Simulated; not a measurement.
# Ta_Si (0) in a 54-atom cell of SiC (F-43m), part 2 of 2

Aim: the structure, spin and electronic states of Ta_Si in SiC (F-43m) with charge 0. The model is a cell of 54 host atoms with 1 Si taken out and 1 Ta put in.

Plane-wave PAW DFT, r2SCAN; relaxation and single points of a defect supercell.

So far: The structure; Relaxing the atoms, r2SCAN.

### Step 3. Single point on the relaxed structure

Level of this step: plane-wave PAW DFT, r2SCAN; single point of a neutral defect supercell on the structure relaxed with r2SCAN; PAW set soft_1.

This run also reports how far each state near the gap is spread, and the spin density at the nuclei.

File q0_M1.point/input.yaml:

```yaml
crystal:
  checkpoint: "../q0_M1.relax.run"
  host: checkpoint
basis:
  ecutwfc: 500
  xc_grid: 2
hamiltonian:
  xc: r2scan
  pseudopotentials: { kind: paw, paw: { folder: soft_1 } }
kpoints:
  mp_grid: { grid: [2, 2, 2], shift: [0.5, 0.5, 0.5] }
magnetization:
  spin_polarized: true
  initial_magnetization: 1
  spin_locking: { lock_magnetization: hard }
scf:
  occupations: { method: fixed }
  max_iter: 80
output:
  forces: true
  eigenvalues: true
  charged_corrections:
    epsilon: 7.06
    static_epsilon: 10.43
    defect_position: [0.333333, 0.666667, 0.666667]
  eigenstates: { localisation: true }
  populations: true
  efg: {}
  band_densities: [{ bands: [v1, v1] }, { bands: [c1, c1] }]
  write_density: true
  write_potential: true
  volumetric_format: npy
checkpoint:
  read: "../q0_M1.relax.run"
  write: "../q0_M1.point.run"
  compress: false
  write_wavefunctions: false
  write_every: 100000
```

Run with:

```
dft run input.yaml --threads 4 --pin off --max-ram 7536MiB --backend cpu --events-out ev --progress --plain --runs-dir out
```

Numbers of over 12 decimals in the logs are rounded to 6 here.

Output:

```text
[...]
crystal.checkpoint: the structure is that of <dir>, a `relax` run, at its step 7: its result, under r2scan at a charge of 0 e; 54 atoms read, 0 with a starting moment; crystal.structure_sha256 for this input is
Ta: output.efg is read without spin–orbit coupling, which moves field gradients at and beside such atoms by some per cent and up to a factor of two; PAW files take it under magnetization.noncollinear and magnetization.spin_orbit
[...]
Crystal: 54 atoms, lattice volume = 558.142 Å³
Basis set: ecut = 500 eV, 14163 PW (Γ), exchange–correlation on 144×144×144 points (8 copies of the dense FFT grid, shifted against one another)
Bands: 167, of which v1, the nominal top of the filled ones, is band 113 counted from 1 (112 counted from 0)
Symmetry: 1 space group operations
[...]
k-points: 4 of 8 (time reversal used)
[...]
Stability of the state it starts from, as read at its close in the collinear treatment: not read, because the mixer in use, unlike msr1, does not test its closes by its own steps (another_mixer); its run was given moments
Starting moments: Σ|m| = 1 μB on 54 of 54 sites; this step starts from the density that it was given
[...]
SCF iter   1: F=—  HF=-33368.825525 eV  |F-HF|=—  |Δ(HF+E_count)|=         —  Δρ=6.04e-7 (↑6.04e-7 ↓5.82e-7)  dr2=4.04e-9  dr2_τ=5.06e-11  dr2_m=1.38e-11  M=1.000 μB ∫|m|=1.053 μB  β_m=1.20  ethr=5.68e-12  ⟨swp⟩=3.5  Hψ=3156  notcnv=0
[...]
SCF iter   2: F=-33368.825525 eV  HF=-33368.825525 eV  |F-HF|=6.33e-10  |Δ(HF+E_count)|=  4.15e-10  Δρ=4.35e-7 (↑4.27e-7 ↓4.35e-7)  dr2=2.18e-9  dr2_τ=2.57e-11  dr2_m=3.28e-13  M=1.000 μB ∫|m|=1.053 μB  ethr=1.80e-12  ⟨swp⟩=6.5  Hψ=5619  notcnv=0
SCF 1 converged in 2 iterations: F = -33368.825525 eV  dr2 = 2.18e-9
[...]
this state was not tested for a lower state beside it, because the mixer in use, unlike msr1, does not test its closes by its own steps (another_mixer; see scf.mixing.algorithm and scf.lower_state_search)
SCF converged after 2 iterations
Magnetization: 1.0000 μB (113.0000 up, 112.0000 down)
Absolute magnetization: 1.0555 μB (∫|ρ↑−ρ↓|, with the PAW one-centre terms)
[...]
Per-site moments (μB) at R_I (Å): [(0.0023668, 0.777199), (0.000657053, 0.776388), (0.00214267, 0.777505), [... 51 left out ...]
Free energy (F): -33368.825525 eV
[...]
Internal energy: -33368.825525 eV  (E = F + TS)
E sigma→0 (E₀):  -33368.825525 eV
Fermi energy:    11.967431 (↑ 12.111510, ↓ 9.543855) eV
[...]
--- Forces (eV/Å), atoms counted from 1 ---
  atom   1  Si     0.00008511    -0.00005710     0.00024600
  atom   2  C     -0.00049766    -0.00002386    -0.00011526
  [... 10 atoms left out ...]
  atom  13  Si    -0.00016011    -0.00004657     0.00009358
  [... 4 atoms left out ...]
  atom  18  C      0.00272981    -0.00050863     0.00105611
  [... 6 atoms left out ...]
  atom  25  Si     0.00025205     0.00100079     0.00059396
  [... 3 atoms left out ...]
  atom  29  Si     0.00002685    -0.00004349    -0.00025119
  atom  30  C      0.00005996    -0.00197783    -0.00063870
  [... 3 atoms left out ...]
  atom  34  C      0.00071818    -0.00107302     0.00130451
  atom  35  Ta    -0.00229179     0.00251753    -0.00173492
  atom  36  C      0.00074790    -0.00085436     0.00031375
  [... 10 atoms left out ...]
  atom  47  Si    -0.00020390     0.00211897     0.00029058
  [... 3 atoms left out ...]
  atom  51  Si    -0.00010209    -0.00060225     0.00110551
  [... 3 atoms left out ...]
  max |Σ_I F_I| component: 2.92e-3 eV/Å
--- PAW observables at the nuclei: V_zz in 10²¹ V/m², potentials from the cell's mean, atoms counted from 1 ---
  [... 24 lines on atoms farther from the defect left out ...]
  atom  13  Si V_zz =    +1.035226   η = 0.7952   by run symmetry: allowed
            electrostatic potential = -1362.024979 V   contact ρ = 12850.600906 e/Å³   contact ρ_s (e/Å³): all electrons +0.096098, valence +0.094429
  [... 8 lines on atoms farther from the defect left out ...]
  atom  18  C  V_zz =    -1.480182   η = 0.0177   by run symmetry: allowed
[...]
atom  25  Si V_zz =    +1.030825   η = 0.7994   by run symmetry: allowed
[...]
atom  29  Si V_zz =    +1.075210   η = 0.7168   by run symmetry: allowed
[...]
atom  30  C  V_zz =    -1.471586   η = 0.0165   by run symmetry: allowed
[...]
atom  34  C  V_zz =    -1.609349   η = 0.0542   by run symmetry: allowed
[...]
atom  35  Ta V_zz =    +4.208509   η = 0.9979   by run symmetry: allowed
[...]
atom  36  C  V_zz =    -1.589800   η = 0.0562   by run symmetry: allowed
[...]
atom  47  Si V_zz =    +1.056019   η = 0.9227   by run symmetry: allowed
[...]
atom  51  Si V_zz =    +1.141921   η = 0.8246   by run symmetry: allowed
[...]
--- Band table (eV; the first three rows and the last of 8) ---
[...]
[... further k-points left out ...]
--- Löwdin populations: 54 sites ---
  site symbol       q [e]    m [muB]
     0     Si      2.9519     0.0136
     1      C      4.9715     0.0029
  [... 10 atoms left out ...]
    12     Si      2.9552     0.0233
  [... 4 atoms left out ...]
    17      C      4.9364     0.0027
  [... 6 atoms left out ...]
    24     Si      2.9554     0.0237
  [... 3 atoms left out ...]
    28     Si      2.9521     0.0206
    29      C      4.9361     0.0024
  [... 3 atoms left out ...]
    33      C      4.9412     0.0055
    34     Ta     11.8263     0.2457
    35      C      4.9414     0.0035
  [... 10 atoms left out ...]
    46     Si      2.9621     0.0291
  [... 3 atoms left out ...]
    50     Si      2.9579     0.0227
  [... 3 atoms left out ...]
  spilling = 0.010043 (of n_electrons = 225.000000)
--- Band densities, each state counted as filled ---
  window                                       electrons  max residual (eV)  cut levels
  bands: [v1, v1]                    1.000000 + 1.000000             1.4e-5           0
  bands: [c1, c1]                    1.000000 + 1.000000             5.1e-5           0
```

Elapsed: 57 s, on 4 threads of Arm Neoverse V1, shared host; peak memory 2.8 GiB; 3.7 min of CPU time.

States next to the filling edge at the first k-point, on the run's own zero (eigenstates.tsv). The participation number counts the atoms that a state is spread over, of 54; bands count from 0.

| spin | band | energy (eV) | occupation | participation | largest share on | share |
| --- | --- | --- | --- | --- | --- | --- |
| down | 106 | 8.846 | 1.00 | 37.1 | C26 | 0.04 |
| down | 107 | 8.994 | 1.00 | 39.9 | C38 | 0.05 |
| down | 108 | 9.066 | 1.00 | 40.6 | C24 | 0.05 |
| down | 109 | 9.075 | 1.00 | 40.1 | C32 | 0.06 |
| down | 110 | 9.542 | 1.00 | 35.7 | C38 | 0.04 |
| down | 111 | 9.544 | 1.00 | 35.7 | C38 | 0.04 |
| down | 112 | 12.328 | 0.00 | 7.0 | Ta35 | 0.36 |
| down | 113 | 12.380 | 0.00 | 9.1 | Ta35 | 0.31 |
| down | 114 | 12.451 | 0.00 | 37.3 | Ta35 | 0.09 |
| down | 115 | 12.701 | 0.00 | 32.1 | Ta35 | 0.12 |
| down | 116 | 12.730 | 0.00 | 27.1 | Ta35 | 0.14 |
| up | 107 | 8.977 | 1.00 | 39.8 | C38 | 0.05 |
| up | 108 | 9.056 | 1.00 | 40.7 | C24 | 0.05 |
| up | 109 | 9.061 | 1.00 | 40.4 | C32 | 0.06 |
| up | 110 | 9.534 | 1.00 | 35.5 | C10 | 0.04 |
| up | 111 | 9.534 | 1.00 | 35.7 | C38 | 0.04 |
| up | 112 | 12.111 | 1.00 | 6.3 | Ta35 | 0.38 |
| up | 113 | 12.217 | 0.00 | 6.9 | Ta35 | 0.36 |
| up | 114 | 12.348 | 0.00 | 35.8 | Ta35 | 0.09 |
| up | 115 | 12.613 | 0.00 | 34.0 | Ta35 | 0.11 |
| up | 116 | 12.618 | 0.00 | 30.3 | Ta35 | 0.13 |
| up | 117 | 13.039 | 0.00 | 42.4 | Ta35 | 0.08 |

Löwdin populations of the atoms near the centre, and their excess over far atoms of the same element, which can also hold differences between inequivalent host sites (the log counts sites from 0):

| atom | distance from the centre (Å) | electrons | excess |
| --- | --- | --- | --- |
| Ta35 | 0.02 | 11.826 | - |
| C30 | 2.01 | 4.936 | -0.036 |
| C18 | 2.02 | 4.936 | -0.035 |
| C34 | 2.02 | 4.941 | -0.031 |
| C36 | 2.03 | 4.941 | -0.030 |
| Si47 | 3.11 | 2.962 | 0.012 |
| Si25 | 3.11 | 2.955 | 0.005 |
| Si51 | 3.11 | 2.958 | 0.008 |

The largest moments in the atoms' spheres: Ta35 0.08, C32 0.01, Si47 0.01, Si5 0.01, C42 0.01, Si25 0.00 μB.

Isotropic hyperfine couplings from the contact spin densities (Fermi contact term with core polarisation, no dipolar part), the largest:

| atom | isotope | distance from the centre (Å) | contact spin density (e/Å³) | A (MHz) |
| --- | --- | --- | --- | --- |
| C42 | 13C | 4.75 | 0.250 | 41.7 |
| Ta35 | 181Ta | 0.02 | -0.385 | -30.9 |
| C32 | 13C | 4.75 | 0.183 | 30.4 |
| C20 | 13C | 4.75 | 0.177 | 29.5 |
| C50 | 13C | 4.75 | 0.173 | 28.8 |
| Si47 | 29Si | 3.11 | 0.208 | -27.4 |
| Si5 | 29Si | 3.11 | 0.205 | -27.0 |
| C54 | 13C | 4.75 | 0.149 | 24.8 |
| C24 | 13C | 4.75 | 0.145 | 24.2 |
| C10 | 13C | 5.66 | 0.117 | 19.5 |

Spin density in the ac plane at fractional y = 0.667, through the centre, with atoms of Si and Ta within 0.45 Å of it.

Ten even steps from '_' (-0.30 × 1e-2 e/Å³) to '@' (2.81 × 1e-2 e/Å³), each cell a mean:
```
....::::::::::::::............................::--::
::....::::::------::..::::..................::::--==
--....::----------::....::::................::::--==
--..__..----------::......::::..............::::----
--..__..--========::..____....................::----
::..____--++**==**++..______....................::--
....__..::++@@%%++##--......................____....
........::--**##++++++--::::::................__....
......::::::----==**%%##==----::::..................
......::::::----**%%%%##++==----::..................
........::::::--==++----====----::..................
..........::::::----::..::::----::....__............
......__....::::::..........::--::....__............
........__....::....________..::::....__............
..........................__........................
......................::::..........................
......................::::::::::....................
..................__....::::::::::..................
..................____................__............
....................................................
....................................................
......__......................................__....
......____....................................____..
....................................................
```
Columns run along a (9.2 Å), rows up along c (9.2 Å). Atoms in or near the plane, at fractional coordinates: Si at (0.00, 0.00), Si at (0.00, 0.33), Si at (0.00, 0.67), Si at (0.33, 0.00), Si at (0.33, 0.33), Ta at (0.33, 0.67), Si at (0.67, 0.00), Si at (0.67, 0.33), Si at (0.67, 0.67).

Valence density in the ac plane at fractional y = 0.667, through the centre, with atoms of Si and Ta within 0.45 Å of it. It is the smooth field of the valence electrons, not physical close to the nuclei.

Ten steps, logarithmic in the rise over the least value, from '_' (0.1 e/Å³) to '@' (4.4 e/Å³), each cell a mean:
```
::::------------::::------::------::::------::------
======--......--========::..__::--======--::__..::--
++++++==::____::--++++++--::____::==++++==--..__..--
++++++++--::..::--==++**++--::..::==++**++==::....--
++******++==========++****++==----==++****++==------
++++****++++**%%%%**++******++==--==++******++++==--
==++++++++++%%@@@@@@##++++++++==----++++****++++==::
..--========##@@@@@@@@**========::..--==++========::
::::----::--++%%@@@@@@##==::------::::------------::
======--..__::++%%@@@@##==....::--======--::....::--
==++++==::____::==******==::____::==++++==--..__..--
==++**++==::....--==++++==--....::==++**++==::....--
==++****++==--::--==++**++==--::--==++****++==--::--
==++******++==--==++++****++++==--==++******++++----
==++++**++++++----==++****++++==----++++****++++==::
..--==========--..::==++++++++==--..--==++========::
::::------------::::--==----------::::------------::
======--..__..--========::....::--======--::....::--
==++++==::____::==++++++--..____::==++++==--..__..--
==++**++==::..::--++****++--....::==++**++==--....--
==++****++==----==++******++--::--==++****++==--::--
++++******++==--==++********++==--==++******++++==--
==++++**++++++--::==++****++++==----++++****++++==::
..--==========--..::============::..--============..
```
Columns run along a (9.2 Å), rows up along c (9.2 Å). Atoms in or near the plane, at fractional coordinates: Si at (0.00, 0.00), Si at (0.00, 0.33), Si at (0.00, 0.67), Si at (0.33, 0.00), Si at (0.33, 0.33), Ta at (0.33, 0.67), Si at (0.67, 0.00), Si at (0.67, 0.33), Si at (0.67, 0.67).

Electrostatic potential energy in the ac plane at fractional y = 0.667, through the centre, with atoms of Si and Ta within 0.45 Å of it. With pseudopotentials it is smooth inside the atoms' cores, unlike the true potential.

Ten even steps from '_' (-27 eV) to '@' (11 eV), each cell a mean:
```
--..::%%@@@@##::..--__==%%@@@@**..----__**@@@@%%==..
....--##@@@@@@##==....++%%@@@@@@**::....**@@@@@@%%++
######%%@@@@@@@@%%####%%@@@@@@@@@@%%####%%@@@@@@@@@@
@@%%%%@@@@@@@@@@@@@@%%%%@@@@@@@@@@@@%%%%%%@@@@@@@@@@
@@##**##@@%%##**##%%%%**##%%@@%%%%@@%%****%%@@%%%%%%
**##**##%%##--..::==######%%%%++--==####++**%%**----
..==##%%%%##..______--##%%%%##::__..::**%%%%%%++__..
**..++%%@@%%--________==%%@@%%--..**--::##@@@@**..==
==..::%%@@@@**..______::##@@@@**..----__++@@@@%%==..
....--##@@@@%%**::____::**@@@@@@**::....**%%@@@@%%==
##**##%%@@@@@@%%##++==++##@@@@@@@@%%****%%@@@@@@@@@@
@@%%%%@@@@@@@@@@@@%%%%%%%%@@@@@@@@@@%%%%%%@@@@@@@@@@
@@%%****%%@@%%%%%%@@%%##%%@@@@%%%%@@%%****%%@@%%%%%%
**##**++##%%**--==##%%****%%%%++--++####++##%%**----
..==####%%%%--__..::**####%%##::__..::**%%%%%%++__..
**..++%%@@%%==..++==..##@@@@%%::::**::::%%@@@@**..==
==..::##@@@@##::::==__==%%@@@@**..----__**@@@@%%==..
....--##@@@@@@##--....==%%@@@@@@**::....++@@@@@@%%++
##**##%%@@@@@@@@%%****##@@@@@@@@@@%%****%%@@@@@@@@@@
@@%%%%@@@@@@@@@@@@@@%%%%@@@@@@@@@@@@%%%%%%@@@@@@@@@@
@@%%****%%@@%%%%%%@@##**##@@@@%%%%@@%%****%%@@%%%%%%
**##**++##%%++::--**##++**%%##==--++####++**%%**----
..==##%%%%%%--__....++%%%%%%##..__..::##%%%%%%++__..
**..++%%@@@@==..**++..**@@@@%%::::##::::%%@@@@**..++
```
Columns run along a (9.2 Å; values clipped at the 3rd and 97th percentile), rows up along c (9.2 Å). Atoms in or near the plane, at fractional coordinates: Si at (0.00, 0.00), Si at (0.00, 0.33), Si at (0.00, 0.67), Si at (0.33, 0.00), Si at (0.33, 0.33), Ta at (0.33, 0.67), Si at (0.67, 0.00), Si at (0.67, 0.33), Si at (0.67, 0.67).

From the caveats of place-levels on the r2SCAN run of this state at a 2×2×2 shifted mesh, each cut to its opening words:

- charge 0 (1 μB): a band-filling correction moves a carrier to the host's band edge, which changes its energy by -0.124 eV
- charge 0 (1 μB): flagged: stability check not made

### Step 4. Results

```
charge                                                                 : 0
total moment                                                           : 1.00 μB, locked in the input
energy gained in the first finished relaxation of this state as set up : 3.54 eV, from the randomly displaced start
largest displacement from the ideal sites                              : 0.15 Å
neighbours of Ta35                                                     : C 2.01, C 2.02, C 2.03, C 2.03, Si 3.09, Si 3.09, Si 3.10, Si 3.10, Si 3.10, Si 3.11, Si 3.11, Si 3.12, Si 3.12, Si 3.12 Å
move of Ta35 off its site                                              : 0.03 Å
states at the filling edge                                             : highest filled above lowest empty
```

What this shows: At charge 0 the cell relaxes by 3.54 eV from its start (a figure that depends in part on that start) in its first finished relaxation; after the last one (r2SCAN) atoms stand up to 0.15 Å from the ideal sites. place-levels (r2SCAN) holds charge 0 at 1 μB, and puts (+1/0) at 1.76 eV (with band filling) (no change of the lowest state) and (0/−1) at 1.74 eV (with band filling) (no change of the lowest state) above the valence top, with a gap of 1.71 eV. The energy fell by 3.535 eV from the randomly displaced start; against the sites as typed, C36 ends farthest off, by 0.15 Å, once the mean shift is taken out. Under r2SCAN at a 2×2×2 shifted mesh, the highest filled level lies above the lowest empty one, over k-points or spin channels, which fixed occupations don't describe. Under r2SCAN at a 2×2×2 shifted mesh, the place-levels run that reads this state adds a band-filling term of -0.12 eV, which it does where it finds carriers beyond a band edge of the host. Under r2SCAN the spin or a carrier reads as spread out; as far as it is, those hyperfine couplings shrink as the cell grows and aren't those of a centre alone. Keep in mind: r2SCAN makes the gap too small and tends to spread out bound carriers; spin–orbit coupling, which can matter with heavy atoms, is left out.

[Logs are printed without paths, hosts, clocks, repeated set-up lines and the standing remarks that a program may print on its own settings, such as how far it seeks lower states.]

[Hosts, paths, dates, database ids (printed as entryN), source tags and the programs' standing remarks are cut or masked in the printed files.]

[A defect's name tells the site on which it was built; relaxed atoms can leave that site.]

[For some hosts the program warned that the k-mesh of the response run may be too coarse for force constants and the static dielectric constant; such warnings are not shown here.]
